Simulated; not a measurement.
# LuH2 (Fm-3m): cost and accuracy of phonon frequencies

Which level is worth its cost for the vibrations of LuH2 (Fm-3m)?

Program: an electronic-structure code. Level of theory: DFT PBEsol, scalar-relativistic, plane waves, PAW; PAW set soft_1, in the first sound run; inputs show where later runs differ. Results are calculated unless marked as measured.

Report form: the programs' logs are mostly left out.

## Step 1: The structure

Symmetry: Fm-3m, No. 225, cubic system. The conventional cell has a = 5.033 Å, b = 5.033 Å, c = 5.033 Å, α = 90.00°, β = 90.00°, γ = 90.00°. Lu has 8 H at 2.18 Å nearest. H has 4 Lu at 2.18 Å nearest. Farther neighbours are not listed.

## Step 2: Relaxation

The cell and atoms are relaxed, since residual forces and stress would shift the frequencies.

The input, input.yaml:

```yaml
crystal:
  lattice:
    - [0.0, 2.5165, 2.5165]
    - [2.5165, 0.0, 2.5165]
    - [2.5165, 2.5165, 0.0]
  atoms:
    - { symbol: Lu, position: [0.0, 0.0, 0.0] }
    - { symbol: H, position: [0.25, 0.25, 0.25] }
    - { symbol: H, position: [0.75, 0.75, 0.75] }
kpoints:
  mp_grid: { grid: [14, 14, 14] }
hamiltonian:
  xc: pbesol
  pseudopotentials: { kind: paw, paw: { folder: soft_1 }, xc_functional: pbe }
scf:
  occupations: { method: gaussian, width: 0.1 }
output:
  forces: true
  stress: true
  eigenvalues: true
relax:
  adjacent_minimum: "off"
  f_tol: 0.005
  max_steps: 80
  cell: { stress_tol: 0.05 }
```

On the command line:

```console
dft run input.yaml --threads 4 --pin off --max-ram 16384MiB --backend cpu --events-out ev --progress --plain --runs-dir out
```

The job ended after 7.6 s (4 threads of Arm Neoverse V1, shared host; peak memory 0.37 GiB; 27 s of CPU time).

Relaxation path:

| step | energy less that of the first step (eV) | largest force component (eV/Å) | pressure (GPa) | volume (Å³) |
| --- | --- | --- | --- | --- |
| 1 | 0.0000 | 0.0000 | -4.07 | 31.87 |
| 2 | 0.0569 | 0.0000 | 10.42 | 27.87 |
| 3 | -0.0192 | 0.0000 | -0.53 | 30.63 |
| 4 | -0.0196 | 0.0000 | -0.02 | 30.47 |
| 5* | -0.0185 | 0.0000 | -0.03 | 30.47 |

Relaxation steps marked * repeat the geometry before them on a plane-wave basis chosen anew for their cell, so energy and pressure can jump there. Relaxation step 2 was tried and not accepted.

The run keeps the 48 symmetry operations that it works with, so distortions that break them were not tested.

```
conventional cell, symmetrised  before  after  change
                         a (Å)   5.033  4.958  -1.5 %
                         b (Å)   5.033  4.958  -1.5 %
                         c (Å)   5.033  4.958  -1.5 %
              volume (Å³/atom)   10.62  10.16  -4.4 %
```

Final coordinates:

```xyz
3
Lattice="0.0000 2.4791 2.4791 2.4791 0.0000 2.4791 2.4791 2.4791 0.0000" Properties=species:S:1:pos:R:3 pbc="T T T"
Lu    0.0000    0.0000    0.0000
H     1.2396    1.2396    1.2396
H     3.7187    3.7187    3.7187
```

This step gave:

* pressure: -0.02612 GPa
* volume per atom: 10.16 Å³
* gap on the k-mesh: 0 eV

In this step the volume went from 10.62 to 10.16 Å³/atom.

## Step 3: Relaxing to small forces for the phonons

Phonons need a cell at rest on their own settings, so the relaxation is repeated with tight tolerances on forces and stress on the k mesh and occupations of the first response run.

input.yaml, the sections that differ from step 2:

```yaml
crystal:
  lattice:
    - [0.0, 2.4791056885, 2.4791056885]
    - [2.4791056885, 0.0, 2.4791056885]
    - [2.4791056885, 2.4791056885, 0.0]
  atoms:
    - { symbol: Lu, position: [0.0, 0.0, 0.0] }
    - { symbol: H, position: [0.25, 0.25, 0.25] }
    - { symbol: H, position: [0.75, 0.75, 0.75] }
kpoints:
  mp_grid: { grid: [16, 16, 16] }
scf:
  occupations: { method: methfessel_paxton, width: 0.2 }
relax:
  adjacent_minimum: "off"
  f_tol: 0.001
  max_steps: 60
  cell: { stress_tol: 0.01 }
# hamiltonian, output: as in step 2
```

Wall time 7.8 s (4 threads); peak memory 0.39 GiB.

Little changed from the start: no atom moved by 0.005 Å and no cell edge by 0.1 %.

This step gave:

```
pressure        : 5.42e-4 GPa
volume per atom : 10.15 Å³
```

The forces vanish by symmetry and the pressure is 0.001 GPa, within the tolerances set. The cell now holds 10.15 Å³/atom.

## Step 4: Phonons at this level, cutoff 420 eV, level PBEsol, PAW; PAW set soft 1

Phonons at the base level, against which the other rungs are read.

input.yaml, the sections that differ from step 3:

```yaml
crystal:
  lattice:
    - [0.0, 2.4787568288, 2.4787568288]
    - [2.4787568288, 0.0, 2.4787568288]
    - [2.4787568288, 2.4787568288, 0.0]
  atoms:
    - { symbol: Lu, position: [0.0, 0.0, 0.0] }
    - { symbol: H, position: [0.25, 0.25, 0.25] }
    - { symbol: H, position: [0.75, 0.75, 0.75] }
output:
  eigenvalues: true
phonons:
  method: dfpt
# kpoints, hamiltonian, scf: as in step 3
# relax: removed
```

It took 19 s on 4 threads; peak memory 0.81 GiB; 72 s of CPU time.

Numbers from this step:

| Item | Value |
| --- | --- |
| sum-rule residual before enforcement | 1.61e-5 eV/Å² |
| point group | m-3m |
| highest optical mode at the zone centre (no LO-TO term) | 1207 cm⁻¹ |
| lowest optical zone-centre mode | 996.9 cm⁻¹ |

Patterns of degenerate modes are one choice out of their space. The modes at Γ (shares of kinetic energy by element, %):

```
mode  frequency (cm⁻¹)  symmetry  Lu %  H %
   1               0.0  acoustic    99    1
   2               0.0  acoustic    99    1
   3               0.0  acoustic    99    1
   4             996.9       T1u     1   99
   5             996.9       T1u     1   99
   6             996.9       T1u     1   99
   7            1206.7       T2g     0  100
   8            1206.7       T2g     0  100
   9            1206.7       T2g     0  100
```

Displacements in mode 4 (996.9 cm⁻¹), the largest set to 1:
```
Lu1  0.00  0.00 -0.01
H2   0.00 -0.05  1.00
H3   0.00 -0.05  1.00
```

Displacements in mode 9 (1206.7 cm⁻¹), the largest set to 1:
```
Lu1  0.00  0.00  0.00
H2  -0.66 -0.15  1.00
H3   0.66  0.15 -1.00
```

Acoustic zeros apart, the lowest mode solved is real, 997 cm⁻¹.

## Step 5: Relaxation at the next level, cutoff 420 eV, level LDA, PAW; PAW set soft 1

LDA is the simplest rung. It overbinds, so a smaller cell is to be expected. The cell is relaxed at this level first, starting from the base cell; the level goes from PBEsol, PAW; PAW set soft_1 to LDA, PAW; PAW set soft_1.

This step: DFT LDA, scalar-relativistic, plane waves, PAW; PAW set soft_1.

input.yaml, the sections that differ from step 4:

```yaml
hamiltonian:
  xc: lda
  pseudopotentials: { kind: paw, paw: { folder: soft_1 }, xc_functional: pbe }
output:
  forces: true
  stress: true
  eigenvalues: true
  write_density: true
  write_potential: true
  elf: true
  volumetric_format: npy
relax:
  adjacent_minimum: "off"
  f_tol: 0.001
  max_steps: 60
  cell: { stress_tol: 0.01 }
# crystal, kpoints, scf: as in step 4
# phonons: removed
```

The job ended after 9.9 s (4 threads; peak memory 0.39 GiB).

Relaxation path:

| step | energy less that of the first step (eV) | largest force component (eV/Å) | pressure (GPa) | volume (Å³) |
| --- | --- | --- | --- | --- |
| 1 | 0.0000 | 0.0000 | -2.91 | 30.46 |
| 2 | 0.0211 | 0.0000 | 6.56 | 27.98 |
| 3 | -0.0088 | 0.0000 | -0.23 | 29.65 |
| 4 | -0.0089 | 0.0000 | 0.01 | 29.58 |
| 5* | -0.0082 | 0.0000 | 0.00 | 29.58 |

Relaxation steps marked * repeat the geometry before them on a plane-wave basis chosen anew for their cell, so energy and pressure can jump there. Relaxation step 2 was tried and not accepted.

The run keeps the 48 symmetry operations that it works with, so distortions that break them were not tested.

| conventional cell, symmetrised | before | after | change |
| --- | --- | --- | --- |
| a (Å) | 4.958 | 4.909 | -1.0 % |
| b (Å) | 4.958 | 4.909 | -1.0 % |
| c (Å) | 4.958 | 4.909 | -1.0 % |
| volume (Å³/atom) | 10.15 | 9.86 | -2.9 % |

The relaxed structure:

```xyz
3
Lattice="0.0000 2.4547 2.4547 2.4547 0.0000 2.4547 2.4547 2.4547 0.0000" Properties=species:S:1:pos:R:3 pbc="T T T"
Lu    0.0000    0.0000    0.0000
H     1.2274    1.2274    1.2274
H     3.6821    3.6821    3.6821
```

This step gave:

```yaml
pressure: -0.002375 GPa
volume_per_atom: 9.861 Å³
```

Electrostatic potential energy in the ac plane of a cell with a along [110], b along [-110] and c along [001] of the cube at fractional y = 0.000, with atoms of Lu and H within 0.2 Å of it. With pseudopotentials it is smooth inside the atoms' cores, unlike the true potential.

Ten even steps from '0' (-72 eV) to '9' (17 eV), each cell a mean:
```
0268998620048999840
4589999854478999874
8899669988889868988
9999669999999868999
9999999999999999999
9999999999999999999
9999999999999999999
9999999999999999999
9999889999999979999
9999669999999757999
6789889876789878987
1479999741268999852
0168998610047999730
```
Columns run along a (6.9 Å; values clipped at the 3rd and 97th percentile), rows up along c (4.9 Å), edges of the conventional cell, whose origin can differ from the input's. Atoms in or near the plane, at fractional coordinates: Lu at (0.00, 0.00), Lu at (0.50, 0.00), H at (0.25, 0.25), H at (0.75, 0.25), H at (0.25, 0.75), H at (0.75, 0.75).

Valence density in the ac plane of a cell with a along [110], b along [-110] and c along [001] of the cube at fractional y = 0.000, with atoms of Lu and H within 0.2 Å of it. It is the smooth field of the valence electrons, not physical close to the nuclei.

Ten steps, logarithmic in the rise over the least value, from '0' (0 e/Å³) to '9' (39 e/Å³), each cell a mean:
```
9730000379851000158
5411111145521111135
1101221011101232111
0001221000000232000
0000110000000111000
0000000000000000000
0000000000000000000
0000000000000000000
0001111000000121000
0001331000000232000
3211221123311121113
7520000257641000146
9730001379952000259
```
Columns run along a (6.9 Å), rows up along c (4.9 Å), edges of the conventional cell, whose origin can differ from the input's. Atoms in or near the plane, at fractional coordinates: Lu at (0.00, 0.00), Lu at (0.50, 0.00), H at (0.25, 0.25), H at (0.75, 0.25), H at (0.25, 0.75), H at (0.75, 0.75).

ELF in the ac plane of a cell with a along [110], b along [-110] and c along [001] of the cube at fractional y = 0.000, with atoms of Lu and H within 0.2 Å of it. It is the smooth field of the valence electrons, not physical close to the nuclei.

Values, 7 rows by 16 columns, each cell a mean:
```
0.80 0.66 0.25 0.42 0.52 0.26 0.50 0.77 0.80 0.66 0.25 0.42 0.52 0.26 0.50 0.77
0.25 0.19 0.52 0.96 0.99 0.74 0.25 0.23 0.25 0.19 0.52 0.96 0.99 0.74 0.25 0.23
0.27 0.30 0.52 0.74 0.77 0.61 0.35 0.27 0.27 0.30 0.52 0.74 0.77 0.61 0.35 0.27
0.42 0.33 0.26 0.27 0.28 0.26 0.30 0.39 0.42 0.33 0.26 0.27 0.28 0.26 0.30 0.39
0.21 0.26 0.59 0.87 0.90 0.74 0.36 0.22 0.21 0.26 0.59 0.87 0.90 0.74 0.36 0.22
0.40 0.26 0.43 0.90 0.96 0.64 0.23 0.35 0.40 0.26 0.43 0.90 0.96 0.64 0.23 0.35
0.79 0.73 0.30 0.28 0.35 0.18 0.59 0.81 0.79 0.73 0.30 0.28 0.35 0.18 0.59 0.81
```
Columns run along a (6.9 Å), rows up along c (4.9 Å), edges of the conventional cell, whose origin can differ from the input's. Atoms in or near the plane, at fractional coordinates: Lu at (0.00, 0.00), Lu at (0.50, 0.00), H at (0.25, 0.25), H at (0.75, 0.25), H at (0.25, 0.75), H at (0.75, 0.75).

The volume is 9.86 Å³/atom, -2.9 % against the base level.

## Step 6: Phonons at this level, cutoff 420 eV, level LDA, PAW; PAW set soft 1

Phonons at this level's own cell.

input.yaml, the sections that differ from step 5:

```yaml
crystal:
  lattice:
    - [0.0, 2.4547337163, 2.4547337163]
    - [2.4547337163, 0.0, 2.4547337163]
    - [2.4547337163, 2.4547337163, 0.0]
  atoms:
    - { symbol: Lu, position: [0.0, 0.0, 0.0] }
    - { symbol: H, position: [0.25, 0.25, 0.25] }
    - { symbol: H, position: [0.75, 0.75, 0.75] }
output:
  eigenvalues: true
phonons:
  method: dfpt
# kpoints, hamiltonian, scf: as in step 5
# relax: removed
```

Wall time 19 s (4 threads); peak memory 0.79 GiB; 71 s of CPU time.

Patterns of degenerate modes are one choice out of their space. Modes at Γ, with each element's share of the kinetic energy:

```
mode  frequency (cm⁻¹)  symmetry  Lu %  H %
   1               0.0  acoustic    99    1
   2               0.0  acoustic    99    1
   3               0.0  acoustic    99    1
   4            1023.7       T1u     1   99
   5            1023.7       T1u     1   99
   6            1023.7       T1u     1   99
   7            1233.4       T2g     0  100
   8            1233.4       T2g     0  100
   9            1233.4       T2g     0  100
```

The highest optical mode at the zone centre (no LO-TO term) is 1233.4 cm⁻¹, +26.7 cm⁻¹ against the base run, at a volume -2.9 % from the base. Acoustic zeros apart, the lowest mode solved is real, 1024 cm⁻¹.

## Step 7: Relaxation at the next level, cutoff 500 eV, level r2SCAN, PAW; PAW set soft 1

The meta-GGA r2SCAN uses the kinetic energy density and often gives cells nearer experiment than a GGA. The cell is relaxed at this level first, starting from the base cell; the level goes from PBEsol, PAW; PAW set soft_1 to r2SCAN, PAW; PAW set soft_1, with a cutoff of 500 eV.

This step: DFT r2SCAN, scalar-relativistic, plane waves, PAW; PAW set soft_1.

The input, input.yaml:

```yaml
crystal:
  lattice:
    - [0.0, 2.4787568288, 2.4787568288]
    - [2.4787568288, 0.0, 2.4787568288]
    - [2.4787568288, 2.4787568288, 0.0]
  atoms:
    - { symbol: Lu, position: [0.0, 0.0, 0.0] }
    - { symbol: H, position: [0.25, 0.25, 0.25] }
    - { symbol: H, position: [0.75, 0.75, 0.75] }
kpoints:
  mp_grid: { grid: [16, 16, 16] }
hamiltonian:
  xc: r2scan
  pseudopotentials: { kind: paw, paw: { folder: soft_1 } }
scf:
  occupations: { method: methfessel_paxton, width: 0.2 }
output:
  forces: true
  stress: true
  eigenvalues: true
relax:
  adjacent_minimum: "off"
  f_tol: 0.001
  max_steps: 60
  cell: { stress_tol: 0.01 }
```

The job ended after 21 s (4 threads; peak memory 0.49 GiB).

Relaxation path:

```
step  energy less that of the first step (eV)  largest force component (eV/Å)  pressure (GPa)  volume (Å³)
   1                                   0.0000                          0.0000            2.17        30.46
   2                                   0.0114                          0.0000           -3.66        32.41
   3                                  -0.0042                          0.0000           -0.12        31.16
   4                                  -0.0042                          0.0000            0.00        31.12
  5*                                  -0.0044                          0.0000            0.00        31.12
```

Relaxation steps marked * repeat the geometry before them on a plane-wave basis chosen anew for their cell, so energy and pressure can jump there. Relaxation step 2 was tried and not accepted.

The run keeps the 48 symmetry operations that it works with, so distortions that break them were not tested.

```
conventional cell, symmetrised  before  after  change
                         a (Å)   4.958  4.993  +0.7 %
                         b (Å)   4.958  4.993  +0.7 %
                         c (Å)   4.958  4.993  +0.7 %
              volume (Å³/atom)   10.15  10.37  +2.2 %
```

Final coordinates:

```
Lu H
1.0
     0.00000    2.49652    2.49652
     2.49652    0.00000    2.49652
     2.49652    2.49652    0.00000
Lu H
1 2
Direct
  0.00000 0.00000 0.00000
  0.25000 0.25000 0.25000
  0.75000 0.75000 0.75000
```

Numbers from this step:

```
pressure        : 0.002232 GPa
volume per atom : 10.37 Å³
```

The volume is 10.37 Å³/atom, +2.2 % against the base level.

The cell grew by 2.2 % in volume.

## Step 8: Phonons at this level, cutoff 500 eV, level r2SCAN, PAW; PAW set soft 1

input.yaml, the sections that differ from step 7:

```yaml
crystal:
  lattice:
    - [0.0, 2.4965207913, 2.4965207913]
    - [2.4965207913, 0.0, 2.4965207913]
    - [2.4965207913, 2.4965207913, 0.0]
  atoms:
    - { symbol: Lu, position: [0.0, 0.0, 0.0] }
    - { symbol: H, position: [0.25, 0.25, 0.25] }
    - { symbol: H, position: [0.75, 0.75, 0.75] }
output:
  eigenvalues: true
phonons:
  method: dfpt
# kpoints, hamiltonian, scf: as in step 7
# relax: removed
```

Wall time 2.4 min (4 threads); peak memory 1.7 GiB.

The highest optical mode at the zone centre (no LO-TO term) is 1224.5 cm⁻¹, +17.8 cm⁻¹ against the base run, at a volume +2.2 % from the base. Acoustic zeros apart, the lowest mode solved is real, 977 cm⁻¹.

## Step 9: Comparing the runs

Times are for 4 threads of Arm Neoverse V1, shared host. The series side by side:

```
no.                        level  highest optical mode at the zone centre (no LO-TO term) (cm⁻¹)  volume per atom (Å³)  lowest optical zone-centre mode (cm⁻¹)     time  memory (GiB)
  1  PBEsol, PAW; PAW set soft_1                                                            1207                 10.15                                   996.9     19 s          0.81
  2     LDA, PAW; PAW set soft_1                                                            1233                 9.861                                    1024     19 s          0.79
  3  r2SCAN, PAW; PAW set soft_1                                                            1224                 10.37                                   977.1  2.4 min           1.7
```

## Step 10: The ladder

All rungs together, with their cost.

Cost is the CPU time of the rung's last relaxation and its phonon run. Ladder, by row:

```
                      level  volume (Å³/atom)  gap on mesh (eV)  highest optical mode at Γ (cm⁻¹)  lowest solved mode, acoustic zeros apart (cm⁻¹)  highest frequency (cm⁻¹)  zero-point energy (eV/cell)  mean ε∞  core-minutes
PBEsol, PAW; PAW set soft_1             10.15                 0                              1207                                            996.9                         –                            –        –           1.7
   LDA, PAW; PAW set soft_1             9.861                 0                              1233                                             1024                         –                            –        –           1.8
r2SCAN, PAW; PAW set soft_1             10.37                 0                              1224                                            977.1                         –                            –        –          10.9
```

## Step 11: What came out

```
highest optical mode at the zone centre (no LO-TO term), PBEsol, PAW; PAW set soft_1 : 1207 cm⁻¹
highest optical mode at the zone centre (no LO-TO term), LDA, PAW; PAW set soft_1    : 1233 cm⁻¹
highest optical mode at the zone centre (no LO-TO term), r2SCAN, PAW; PAW set soft_1 : 1224 cm⁻¹
```

What this shows: By the CPU time of the phonon run, the cheapest rung within 2 % of the dearest one (r2SCAN, PAW; PAW set soft_1, 1224 cm⁻¹) in this frequency is LDA, PAW; PAW set soft_1 (1233 cm⁻¹). Cost alone does not say which rung is right; that takes a measurement or a higher method. Across the rungs the highest optical mode at the zone centre (no LO-TO term) spans 1207 cm⁻¹ (PBEsol, PAW; PAW set soft_1) to 1233 cm⁻¹ (LDA, PAW; PAW set soft_1), a spread of 2.2 % of the base value, while the cell spans 9.86 (LDA, PAW; PAW set soft_1) to 10.37 Å³/atom (r2SCAN, PAW; PAW set soft_1). The phonon runs cost from 71 s (LDA, PAW; PAW set soft_1) to 9.5 min (r2SCAN, PAW; PAW set soft_1) of CPU time. The lowest optical mode at Γ spans 977 cm⁻¹ (r2SCAN, PAW; PAW set soft_1) to 1024 cm⁻¹ (LDA, PAW; PAW set soft_1). With no gap, or one that is small against the smearing, the frequencies hang on the k mesh and the smearing, most of all near Kohn anomalies. The phonon runs are without spin polarisation, although the cell has an odd electron count. Spin-orbit coupling is left out, which can matter for the heavy elements here. The PAW files were made for PBE and serve the other functionals too. These are harmonic frequencies at zero temperature: anharmonic shifts, linewidths and thermal expansion are left out.

[Logs are printed without paths, hosts, clocks, repeated set-up lines and the standing remarks that a program may print on its own settings, such as how far it seeks lower states.]

[Hosts, paths, dates, database ids (printed as entryN), source tags and the programs' standing remarks are cut or masked in the printed files.]
